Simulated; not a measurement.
# W_Al in AlN (F-43m), charge 0, part 2 of 2

Aim: the structure, spin and electronic states of W_Al in AlN (F-43m) with charge 0. The model is a cell of 54 host atoms with 1 Al taken out and 1 W put in.

Plane-wave PAW DFT, r2SCAN; relaxation and single points of a defect supercell.

So far: Starting point; Relaxation, r2SCAN.

## Step 3: Levels and charges at this geometry

Level of this step: plane-wave PAW DFT, r2SCAN; single point of a neutral defect supercell on the structure relaxed with r2SCAN; PAW set soft_1.

Defect states can disperse in a cell of this size, so the energy is taken again at a 2×2×2 shifted mesh, on the relaxed structure. This run also reports how far each state near the gap is spread, and the spin density at the nuclei.

The sampling is now a 2×2×2 shifted mesh.

File q0_M3.point/input.yaml:

```yaml
crystal:
  checkpoint: "../q0_M3.relax.run"
  host: checkpoint
basis:
  ecutwfc: 500
  xc_grid: 2
hamiltonian:
  xc: r2scan
  pseudopotentials: { kind: paw, paw: { folder: soft_1 } }
kpoints:
  mp_grid: { grid: [2, 2, 2], shift: [0.5, 0.5, 0.5] }
magnetization:
  spin_polarized: true
  initial_magnetization: 3
  spin_locking: { lock_magnetization: hard }
scf:
  occupations: { method: fermi_dirac, width: 0.01 }
  max_iter: 100
output:
  forces: true
  eigenvalues: true
  charged_corrections:
    epsilon: 4.64
    static_epsilon: 8.51
    defect_position: [0.333333, 0.666667, 0.666667]
  eigenstates: { localisation: true }
  populations: true
  efg: {}
checkpoint:
  read: "../q0_M3.relax.run"
  write: "../q0_M3.point.run"
  compress: false
  write_wavefunctions: false
  write_every: 100000
```

Run with:

```sh
dft run input.yaml --threads 4 --pin off --max-ram 7536MiB --backend cpu --events-out ev --progress --plain --runs-dir out
```

Numbers of over 12 decimals in the logs are rounded to 6 here.

The program printed:

```text
[...]
crystal.checkpoint: the structure is that of <dir>, a `relax` run, at its step 8: its result, under r2scan at a charge of 0 e; 54 atoms read, 1 with a starting moment; crystal.structure_sha256 for this input is
W: output.efg is read without spin–orbit coupling, which moves field gradients at and beside such atoms by some per cent and up to a factor of two; PAW files take it under magnetization.noncollinear and magnetization.spin_orbit
[...]
Crystal: 54 atoms, lattice volume = 563.102 Å³
Basis set: ecut = 500 eV, 14331 PW (Γ), exchange–correlation on 144×144×144 points (8 copies of the dense FFT grid, shifted against one another)
Bands: 169, of which v1, the nominal top of the filled ones, is band 114 counted from 1 (113 counted from 0)
Symmetry: 1 space group operations
[...]
k-points: 4 of 8 (time reversal used)
[...]
Stability of the state it starts from, as read at its close in the collinear treatment: not read, because the mixer in use, unlike msr1, does not test its closes by its own steps (another_mixer); its run was given moments
Starting moments: Σ|m| = 3 μB on 1 of 54 sites; this step starts from the density that it was given
[...]
SCF iter  10: F=-34919.266728 eV  HF=-34919.266728 eV  |F-HF|=2.06e-9  |Δ(HF+E_count)|=   2.55e-8  Δρ=1.06e-6 (↑1.01e-6 ↓1.06e-6)  dr2=1.74e-8  dr2_τ=2.42e-10  dr2_m=1.77e-10  M=3.000 μB ∫|m|=3.140 μB  ethr=4.41e-11  ⟨swp⟩=11.6  Hψ=5828  notcnv=0
SCF 1 converged in 10 iterations: F = -34919.266728 eV  dr2 = 1.74e-8
[...]
this state was not tested for a lower state beside it, because the mixer in use, unlike msr1, does not test its closes by its own steps (another_mixer; see scf.mixing.algorithm and scf.lower_state_search)
SCF converged after 10 iterations
Magnetization: 3.0000 μB (115.0000 up, 112.0000 down)
Absolute magnetization: 3.1443 μB (∫|ρ↑−ρ↓|, with the PAW one-centre terms)
[...]
Per-site moments (μB) at R_I (Å): [(0.000168582, 0.780150), (0.00103854, 0.777387), (0.000762793, 0.772464), [... 51 left out ...]
Free energy (F): -34919.266728 eV
[...]
Internal energy: -34919.266728 eV  (E = F + TS)
E sigma→0 (E₀):  -34919.266728 eV
Fermi energy:    10.482983 (↑ 10.483011, ↓ 9.059183) eV
[...]
--- Forces (eV/Å), atoms counted from 1 ---
  atom   1  Al     0.03557329     0.04191096     0.04083179
  atom   2  N     -0.03540137    -0.02479876    -0.02369009
  [... 15 atoms left out ...]
  atom  18  N     -0.08324238     0.01781942     0.01948388
  [... 4 atoms left out ...]
  atom  23  Al     0.01526653     0.02781607     0.01539581
  [... 5 atoms left out ...]
  atom  29  Al    -0.00306233     0.05321657     0.00022642
  atom  30  N      0.01374573    -0.08294459     0.01878614
  atom  31  Al     0.01378263     0.01333826     0.02600979
  [... 1 atom left out ...]
  atom  33  Al    -0.00420491    -0.00163662     0.05256776
  atom  34  N      0.01425626     0.01539123    -0.08381802
  atom  35  W      0.03335959     0.03017964     0.01907430
  atom  36  N     -0.03213912    -0.03124251    -0.02919374
  [... 16 atoms left out ...]
  atom  53  Al     0.02953786     0.01575023     0.01481599
  [... 1 atom left out ...]
  max |Σ_I F_I| component: 1.29e-2 eV/Å
--- PAW observables at the nuclei: V_zz in 10²¹ V/m², potentials from the cell's mean, atoms counted from 1 ---
  [... 34 lines on atoms farther from the defect left out ...]
  atom  18  N  V_zz =    -0.937688   η = 0.9863   by run symmetry: allowed
            electrostatic potential = -516.711408 V   contact ρ = 1411.739061 e/Å³   contact ρ_s (e/Å³): all electrons +0.056333, valence +0.108447
  [... 8 lines on atoms farther from the defect left out ...]
  atom  23  Al V_zz =    -0.447197   η = 0.7091   by run symmetry: allowed
[...]
atom  29  Al V_zz =    +0.964396   η = 0.2422   by run symmetry: allowed
[...]
atom  30  N  V_zz =    -0.937002   η = 0.9884   by run symmetry: allowed
[...]
atom  31  Al V_zz =    -0.444803   η = 0.7209   by run symmetry: allowed
[...]
atom  33  Al V_zz =    +0.964277   η = 0.2449   by run symmetry: allowed
[...]
atom  34  N  V_zz =    -0.936111   η = 0.9978   by run symmetry: allowed
[...]
atom  35  W  V_zz =   -24.550708   η = 0.0051   by run symmetry: allowed
[...]
atom  36  N  V_zz =    +0.877102   η = 0.0011   by run symmetry: allowed
[...]
atom  53  Al V_zz =    -0.446582   η = 0.7075   by run symmetry: allowed
[...]
--- Band table (eV; the first three rows and the last of 8) ---
[...]
[... further k-points left out ...]
--- Löwdin populations: 54 sites ---
  site symbol       q [e]    m [muB]
     0     Al      1.8862     0.0012
     1      N      6.0486     0.0014
  [... 15 atoms left out ...]
    17      N      5.9110     0.0378
  [... 4 atoms left out ...]
    22     Al      1.9083     0.0122
  [... 5 atoms left out ...]
    28     Al      1.9457     0.0704
    29      N      5.9109     0.0378
    30     Al      1.9083     0.0122
  [... 1 atom left out ...]
    32     Al      1.9458     0.0706
    33      N      5.9109     0.0378
    34      W     12.8735     2.0425
    35      N      6.0105     0.1493
  [... 16 atoms left out ...]
    52     Al      1.9083     0.0122
  [... 1 atom left out ...]
  spilling = 0.007999 (of n_electrons = 227.000000)
```

Wall time 1.9 min (4 threads of Arm Neoverse V1, shared host); peak memory 3.1 GiB.

The column dr2 measures how far the density is from self-consistency, as an energy; F and HF (Harris–Foulkes) agree once it is small.

Under r2SCAN at a 2×2×2 shifted mesh the largest force component on this structure is 0.08 eV/Å.

States next to the filling edge at the first k-point, on the run's own zero (eigenstates.tsv). The participation number counts the atoms that a state is spread over, of 54; bands count from 0.

```csv
spin,band,energy (eV),occupation,participation,largest share on,share
down,106,6.712,1.00,27.6,N36,0.07
down,107,6.720,1.00,27.3,N24,0.06
down,108,6.817,1.00,30.2,N24,0.06
down,109,6.817,1.00,30.2,N32,0.06
down,110,7.051,1.00,24.0,N24,0.07
down,111,7.051,1.00,24.0,N54,0.07
down,112,11.559,0.00,6.1,W35,0.39
down,113,11.560,0.00,6.1,W35,0.39
down,114,11.692,0.00,9.6,W35,0.28
down,115,12.038,0.00,5.3,W35,0.41
down,116,12.038,0.00,5.3,W35,0.41
up,109,6.793,1.00,28.4,N32,0.07
up,110,7.022,1.00,23.9,N54,0.07
up,111,7.022,1.00,23.9,N24,0.07
up,112,9.724,1.00,2.9,W35,0.57
up,113,9.725,1.00,2.9,W35,0.57
up,114,9.879,1.00,7.5,W35,0.31
up,115,11.450,0.00,7.0,W35,0.34
up,116,11.450,0.00,7.0,W35,0.34
up,117,12.193,0.00,46.4,Al9,0.04
up,118,12.437,0.00,51.0,Al37,0.03
up,119,12.519,0.00,45.0,Al9,0.04
```

Under r2SCAN at the first k-point of a 2×2×2 shifted mesh, the highest filled state is spin up, spread over 8 of 54 atoms, and the lowest empty one, 1.57 eV above it, is spin up, spread over 7 of 54 atoms.

Valence electrons by atom (Löwdin), nearest atoms first, with the excess over far atoms of the same element, which can also hold differences between inequivalent host sites (the log counts sites from 0):

```csv
atom,distance from the centre (Å),electrons,excess
W35,0.27,12.874,-
N36,1.95,6.010,-0.040
N30,2.04,5.911,-0.139
N34,2.04,5.911,-0.140
N18,2.05,5.911,-0.139
Al53,3.08,1.908,0.020
Al29,3.08,1.946,0.058
Al33,3.09,1.946,0.058
```

The largest moments in the atoms' spheres: W35 0.89, N36 0.10, N34 0.04, N18 0.04, N30 0.04, N28 0.03 μB.

Isotropic hyperfine couplings from the contact spin densities (Fermi contact term with core polarisation, no dipolar part), the largest:

```csv
atom,isotope,distance from the centre (Å),contact spin density (e/Å³),A (MHz)
W35,183W,0.27,5.56,51.8
N36,14N,1.95,0.568,9.1
Al31,27Al,3.09,0.123,7.1
Al23,27Al,3.09,0.123,7.1
Al53,27Al,3.08,0.123,7.1
Al5,27Al,3.14,0.108,6.2
Al13,27Al,3.14,0.108,6.2
Al25,27Al,3.14,0.108,6.2
Al47,27Al,3.13,0.108,6.2
Al21,27Al,3.14,0.108,6.2
```

From the caveats of place-levels on the r2SCAN run of this state at a 2×2×2 shifted mesh, each cut to its opening words:

- charge 0 (3 μB): its alignment with the host at atomic sites is doubtful: the mean over the far sites moves by +0.0756 eV from their farther parts to their nearer, more than [...]
- charge 0 (3 μB): flagged: stability check not made

## Step 4: Outcome

```yaml
charge: 0
total_moment: 3.00 μB, locked in the input
energy_gained_in_the_first_finished_relaxation_of_this_state_as_set_up: 2.63 eV, from the randomly displaced start
largest_displacement_from_the_ideal_sites: 0.27 Å
neighbours_of_w35: N 1.97, N 1.97, N 1.97, N 2.22, Al 2.87, Al 2.87, Al 2.87 Å
move_of_w35_off_its_site: 0.27 Å
highest_filled_state_at_the_first_k_point: spin up, spread over 8 of 54 atoms
lowest_empty_state_at_the_first_k_point: 1.57 eV above it, spin up, spread over 7 of 54 atoms
largest_contact_hyperfine_coupling: 52 MHz (183W, W35)
```

**Reading.** At charge 0 the cell relaxes by 2.63 eV from its start (a figure that depends in part on that start) in its first finished relaxation; after the last one (r2SCAN) atoms stand up to 0.27 Å from the ideal sites; at the first k-point the highest filled state is spread over 8 of 54 atoms and the lowest empty one lies 1.57 eV above it. place-levels (r2SCAN) holds charge 0 at 3 μB (lowest) and 1 μB (0.22 eV over the lowest), and puts (+1/0) at 3.14 eV and (0/−1) at 4.00 eV above the valence top, with a gap of 3.92 eV. The energy fell by 2.631 eV from the randomly displaced start; against the sites as typed, W35 ends farthest off, by 0.27 Å, once the mean shift is taken out. Keep in mind: r2SCAN makes the gap too small and tends to spread out bound carriers; spin–orbit coupling, which can matter with heavy atoms, is left out.

[Logs are printed without paths, hosts, clocks, repeated set-up lines and the standing remarks that a program may print on its own settings, such as how far it seeks lower states.]

[Hosts, paths, dates, database ids (printed as entryN), source tags and the programs' standing remarks are cut or masked in the printed files.]

[A defect's name tells the site on which it was built; relaxed atoms can leave that site.]

[For some hosts the program warned that the k-mesh of the response run may be too coarse for force constants and the static dielectric constant; such warnings are not shown here.]
